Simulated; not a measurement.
# SrZrS3 (Pnma): how G0W0 depends on its starting point, part 2 of 2

Aim: G0W0 for SrZrS3 (Pnma) on several starting functionals, at one mesh, band count and screening cutoff.

G0W0 on several functionals, plane waves, PAW. Known limits of the many-body steps: not at the basis limit; no spin-orbit coupling; coarse k mesh.

So far. Step 2 (G0W0 on LDA): The gap on the mesh goes from 0.37 eV to 1.22 eV, a correction of +0.85 eV. Between the two edge states, bare exchange in place of the xc potential would open the gap by 6.86 eV, and correlation takes back 6.01 eV.

In doubt: masses and optical values from hybrid runs of this build are listed as unsure (steps 3, 4), which bears on the screening that GW takes from such a start.

**3. G0W0 on HSE06**

The same correction from a different start measures what one shot leaves open.

This step: G0W0 on HSE06, plane waves, PAW.

input.yaml

```yaml
crystal:
  lattice:
    - [8.504, 0.0, 0.0]
    - [0.0, 3.82, 0.0]
    - [0.0, 0.0, 13.917]
  atoms:
    - { symbol: Sr, position: [0.0639569383, 0.25, 0.1809669861] }
    - { symbol: Sr, position: [0.9360430617, 0.75, 0.8190330139] }
    - { symbol: Sr, position: [0.5639569383, 0.25, 0.3190330139] }
    - { symbol: Sr, position: [0.4360430617, 0.75, 0.6809669861] }
    - { symbol: Zr, position: [0.6733195468, 0.75, 0.0554089213] }
    - { symbol: Zr, position: [0.1733195468, 0.75, 0.4445910787] }
    - { symbol: Zr, position: [0.8266804532, 0.25, 0.5554089213] }
    - { symbol: Zr, position: [0.3266804532, 0.25, 0.9445910787] }
    - { symbol: S, position: [0.6626736242, 0.75, 0.4842720432] }
    - { symbol: S, position: [0.2073510717, 0.25, 0.7845789962] }
    - { symbol: S, position: [0.4866046753, 0.25, 0.1053468256] }
    - { symbol: S, position: [0.9866046753, 0.25, 0.3946531744] }
    - { symbol: S, position: [0.3373263758, 0.25, 0.5157279568] }
    - { symbol: S, position: [0.0133953247, 0.75, 0.6053468256] }
    - { symbol: S, position: [0.1626736242, 0.75, 0.0157279568] }
    - { symbol: S, position: [0.7073510717, 0.25, 0.7154210038] }
    - { symbol: S, position: [0.2926489283, 0.75, 0.2845789962] }
    - { symbol: S, position: [0.7926489283, 0.75, 0.2154210038] }
    - { symbol: S, position: [0.8373263758, 0.25, 0.9842720432] }
    - { symbol: S, position: [0.5133953247, 0.75, 0.8946531744] }
kpoints:
  mp_grid: { grid: [2, 4, 2] }
hamiltonian:
  xc: hse06
scf:
  occupations: { method: fixed }
gw:
  n_empty_bands: 627
  ecut_chi: 72
  qp_bands: [v2, c2]
  qp_kpoints: band_edges
  screening: { model: contour_deformation }
```

On the command line:

```bash
> dft run input.yaml --threads 32 --pin off --max-ram 129024MiB --backend cuda --events-out ev --progress --plain --runs-dir out --devices 1 --max-vram 157GiB  # rebuilt from the run's record
```

Numbers of over 12 decimals in the logs are rounded to 6 here.

What it wrote:

```text
GPUs: using 1 of 1 available (devices: 1).
[...]
davidson cushion auto → on  (no smearing: the cushion is to keep the highest requested band from converging to the state above it; pin scf.eigensolver.cushion to override)
[...]
Crystal: 20 atoms, lattice volume = 452.098 Å³
Basis set: ecut = 420 eV, 8843 PW (Γ)
Bands: 100, of which v1, the nominal top of the filled ones, is band 80 counted from 1 (79 counted from 0)
Symmetry: 8 space group operations
[...]
k-points: 12 of 16
[...]
SCF iter   1: F=—  HF=-41773.130539 eV  |F-HF|=—  |Δ(HF+E_count)|=         —  Δρ=1.81e-3  dr2=2.78e-2  ethr=1.77e-3  ⟨swp⟩=10.1  Hψ=5812  notcnv=0
[...]
SCF iter   2: F=—  HF=-41773.134771 eV  |F-HF|=—  |Δ(HF+E_count)|=   4.23e-3  Δρ=1.36e-3  dr2=2.89e-2  ethr=1.74e-5  ⟨swp⟩=5.8  Hψ=4184  notcnv=0
[...]
SCF iter   6: F=-41773.131086 eV  HF=-41773.131083 eV  |F-HF|=3.05e-6  |Δ(HF+E_count)|=   5.80e-5  Δρ=3.04e-5  dr2=2.23e-6  ethr=1.76e-8  ⟨swp⟩=3.6  Hψ=3327  notcnv=0  defer=2
SCF 1 stopped early in 6 iterations: F = -41773.131086 eV  dr2 = 2.23e-6
[...]
Exchange kernel: α = 0.2500, screened, ω = 0.2079 Å⁻¹, Wigner–Seitz truncation, v(0) = 1038.7371 eV·Å³, q-mesh 2×4×2, nearest image of the exchange supercell L = 15.28 Å, pair-density grid 40×18×60, without the augmentation charges, whose exchange is taken in its separable form by FFT convolution over the k-point mesh (sized by the pseudopotential files, 60×25×96 at the most), smooth part of the exact exchange by density-matrix convolution in up to 10.81 GiB of GPU memory as planned if the GPU has room (build and FFT work areas not counted)
Frozen-core exchange: fock
[...]
hybrid outer 1: dexx = +6.941e-2 eV, tail = 8.57e-5 eV
[...]
SCF 3 converged in 4 iterations: F = -41801.335340 eV  dr2 = 2.51e-8
hybrid outer 2: dexx = +1.960e-6 eV, tail = 6.92e-8 eV, Δε = 1.63e-3 eV (about 4.94e-5 eV left of the loop's levels)
[...]
E sigma→0 (E₀):  -41801.335341 eV
Fermi energy:    7.642070 eV
[...]
--- Band table (eV; the first three rows and the last of 12) ---
[... rows of the band table ...]
  guard bands above this table: 10 of the run's 100 bands. The solve was not asked for them (output.publish_guard_bands: true or output.eigenvalues: true publishes all)
[...]
0    79      7.4164   -17.8872     1.9667   -15.9896  0.7797     7.4853     7.4854  root
     0    80      7.6421   -18.1975     1.9262   -16.3591  0.7823     7.7297     7.7298  root
     0    81      8.9419    -8.2039    -3.9367   -12.4981  0.7999     9.3008     9.2994  root
     0    82      9.2522    -8.9448    -4.0434   -13.3712  0.7923     9.6370     9.6352  root
     1    79      7.5244   -18.0253     1.9365   -16.1669  0.7812     7.6025     7.6026  root
     1    80      7.5244   -18.0253     1.9365   -16.1669  0.7812     7.6025     7.6026  root
     1    81      9.0813    -8.5114    -3.9871   -12.8676  0.7967     9.4520     9.4504  root
     1    82      9.0813    -8.5114    -3.9871   -12.8676  0.7967     9.4520     9.4504  root
[...]
11    79      6.3556   -17.7802     2.2550   -15.5516  0.7734     6.3819     6.3820  root
    11    80      6.3556   -17.7802     2.2550   -15.5516  0.7734     6.3819     6.3820  root
    11    81     10.1370    -9.5451    -4.1809   -14.1567  0.7870    10.5702    10.5677  root
    11    82     10.1370    -9.5451    -4.1809   -14.1567  0.7870    10.5702    10.5677  root
```

Elapsed: 73 s, on 1 × NVIDIA GB200 with 32 threads of Arm Neoverse V2, shared host; peak memory 4.6 GiB; 4.6 min of CPU time.

Numbers from this step:

| Quantity | Value |
| --- | --- |
| bands summed | 707 |
| RPA ε∞ on this mesh (eigenvalues) | 5.255, 5.337, 6.695 |
| plane waves in the screening matrix | 641 |
| q-points in the mesh | 16 |
| G0W0 gap on the mesh | 1.570 eV |
| k of the valence top | 0, 0, 0 |
| k of the conduction bottom | 0, 0, 0 |
| starting gap on the mesh | 1.300 eV |
| Z at the valence top | 0.7823 |
| Z at the conduction bottom | 0.7999 |
| least direct G0W0 gap on the computed points | 1.570 eV |

Against the run with 2×4×2 mesh, 627 empty bands, screening to 72 eV on LDA, the gap moves by +0.35 eV, while the start moved by +0.93 eV.

**4. G0W0 on PBE0**

This step: G0W0 on PBE0, plane waves, PAW.

input.yaml, as its differences from that of step 3:

```diff
@@ -29,3 +29,3 @@
 hamiltonian:
-  xc: hse06
+  xc: pbe0
 scf:
```

What it wrote:

```text
GPUs: using 1 of 1 available (devices: 1).
[...]
Crystal: 20 atoms, lattice volume = 452.098 Å³
Basis set: ecut = 420 eV, 8843 PW (Γ)
Bands: 100, of which v1, the nominal top of the filled ones, is band 80 counted from 1 (79 counted from 0)
Symmetry: 8 space group operations
[...]
k-points: 12 of 16
[...]
1    81      9.4219    -8.4658    -3.8837   -12.4761  0.8114     9.5487     9.5485  root
     1    82      9.4219    -8.4658    -3.8837   -12.4761  0.8114     9.5487     9.5485  root
[...]
11    79      5.9836   -17.7997     2.1493   -15.9370  0.7906     6.2692     6.2701  root
    11    80      5.9836   -17.7997     2.1493   -15.9370  0.7906     6.2692     6.2701  root
    11    81     10.4892    -9.5061    -4.0625   -13.7583  0.8026    10.6792    10.6788  root
    11    82     10.4892    -9.5061    -4.0625   -13.7583  0.8026    10.6792    10.6788  root
[key lines of the parts left out:]
Fermi energy:    7.292526 eV
```

Elapsed: 73 s, on 1 × NVIDIA GB200 with 32 threads; peak memory 4.7 GiB; 4.6 min of CPU time.

This step gave:

* bands summed: 707
* RPA ε∞ on this mesh (eigenvalues): 4.810, 4.851, 5.890
* plane waves in the screening matrix: 641
* G0W0 gap on the mesh: 1.756 eV
* k of the valence top: 0, 0, 0
* k of the conduction bottom: 0, 0, 0
* starting gap on the mesh: 1.987 eV
* least direct G0W0 gap on the computed points: 1.756 eV

Against the run with 2×4×2 mesh, 627 empty bands, screening to 72 eV on HSE06, the gap moves by +0.19 eV, while the start moved by +0.69 eV.

**5. The starts together**

All on the 2×4×2 mesh with 627 empty bands and screening to 72 eV. Times are wall times on 1 × NVIDIA GB200 with 32 threads of Arm Neoverse V2, shared host, good to a factor of about two.

| start | starting gap (eV) | shift (eV) | G0W0 gap (eV) | RPA ε∞ (harmonic mean) | Z (valence, conduction) | time |
| --- | --- | --- | --- | --- | --- | --- |
| LDA | 0.37 | +0.85 | 1.22 | 8.15 | 0.74, 0.76 | 18 s |
| HSE06 | 1.30 | +0.27 | 1.57 | 5.69 | 0.78, 0.80 | 73 s |
| PBE0 | 1.99 | −0.23 | 1.76 | 5.14 | 0.80, 0.81 | 73 s |

The parts of the quasiparticle energy at the two band edges (eV; QP = start + Σx + Σc − Vxc):

| run | edge | start | Σx | Σc | Vxc | Z | QP |
| --- | --- | --- | --- | --- | --- | --- | --- |
| LDA | valence top | 7.93 | -18.03 | 1.92 | -16.02 | 0.74 | 7.85 |
| LDA | conduction bottom | 8.30 | -8.65 | -4.09 | -13.50 | 0.76 | 9.07 |
| HSE06 | valence top | 7.64 | -18.20 | 1.93 | -16.36 | 0.78 | 7.73 |
| HSE06 | conduction bottom | 8.94 | -8.20 | -3.94 | -12.50 | 0.80 | 9.30 |
| PBE0 | valence top | 7.29 | -18.22 | 1.85 | -16.72 | 0.80 | 7.64 |
| PBE0 | conduction bottom | 9.28 | -8.16 | -3.83 | -12.11 | 0.81 | 9.40 |

For a hybrid start, Vxc holds its share of exact exchange.

**6. Summary of results**

```
G0W0@LDA     : 1.22 eV (start 0.37 eV)
G0W0@HSE06   : 1.57 eV (start 1.30 eV)
G0W0@PBE0    : 1.76 eV (start 1.99 eV)
known limits : not at the basis limit; no spin-orbit coupling; coarse k mesh
```

**Reading.** The starting gaps span 1.61 eV and the G0W0 gaps 0.53 eV. Between LDA and PBE0, 0.53 eV of the 1.61 eV survives, 33 %. On PBE0 the correction is negative: that start lies above its own G0W0 value. The smallest correction, −0.23 eV, is on PBE0, the start nearest to reproducing itself, though another is as near within the errors. Bands and cutoff are finite, so the gap is not at the basis limit. The miss can reach some tenths of an eV and take either sign; the mesh is an error of its own. The 2×4×2 mesh is coarse for this cell (its supercell is 15 Å along the shortest edge). The RPA ε∞ on it, from the LDA start, is 7.17, 7.46 and 10.57; such meshes misread the long-range screening, most where the gap is narrow. The program warns that the mesh is coarse for exact exchange, which bears on the hybrid start's gap. The many-body steps are scalar-relativistic: spin-orbit coupling is not in them.

[Paths, hosts, dates, memory and timing lines, banners, echoed tables and standing remarks are left out of the program output.]

[Logs are printed without paths, hosts, clocks, repeated set-up lines and the standing remarks that a program may print on its own settings, such as how far it seeks lower states.]

[Runs of the session that timed out or met a known fault of the program may be left out.]

[Cells called generated may have been cut or substituted from an entry of the Crystallography Open Database or the Materials Project.]

[Hosts, paths, dates, database ids (printed as entryN), source tags and the programs' standing remarks are cut or masked in the printed files.]
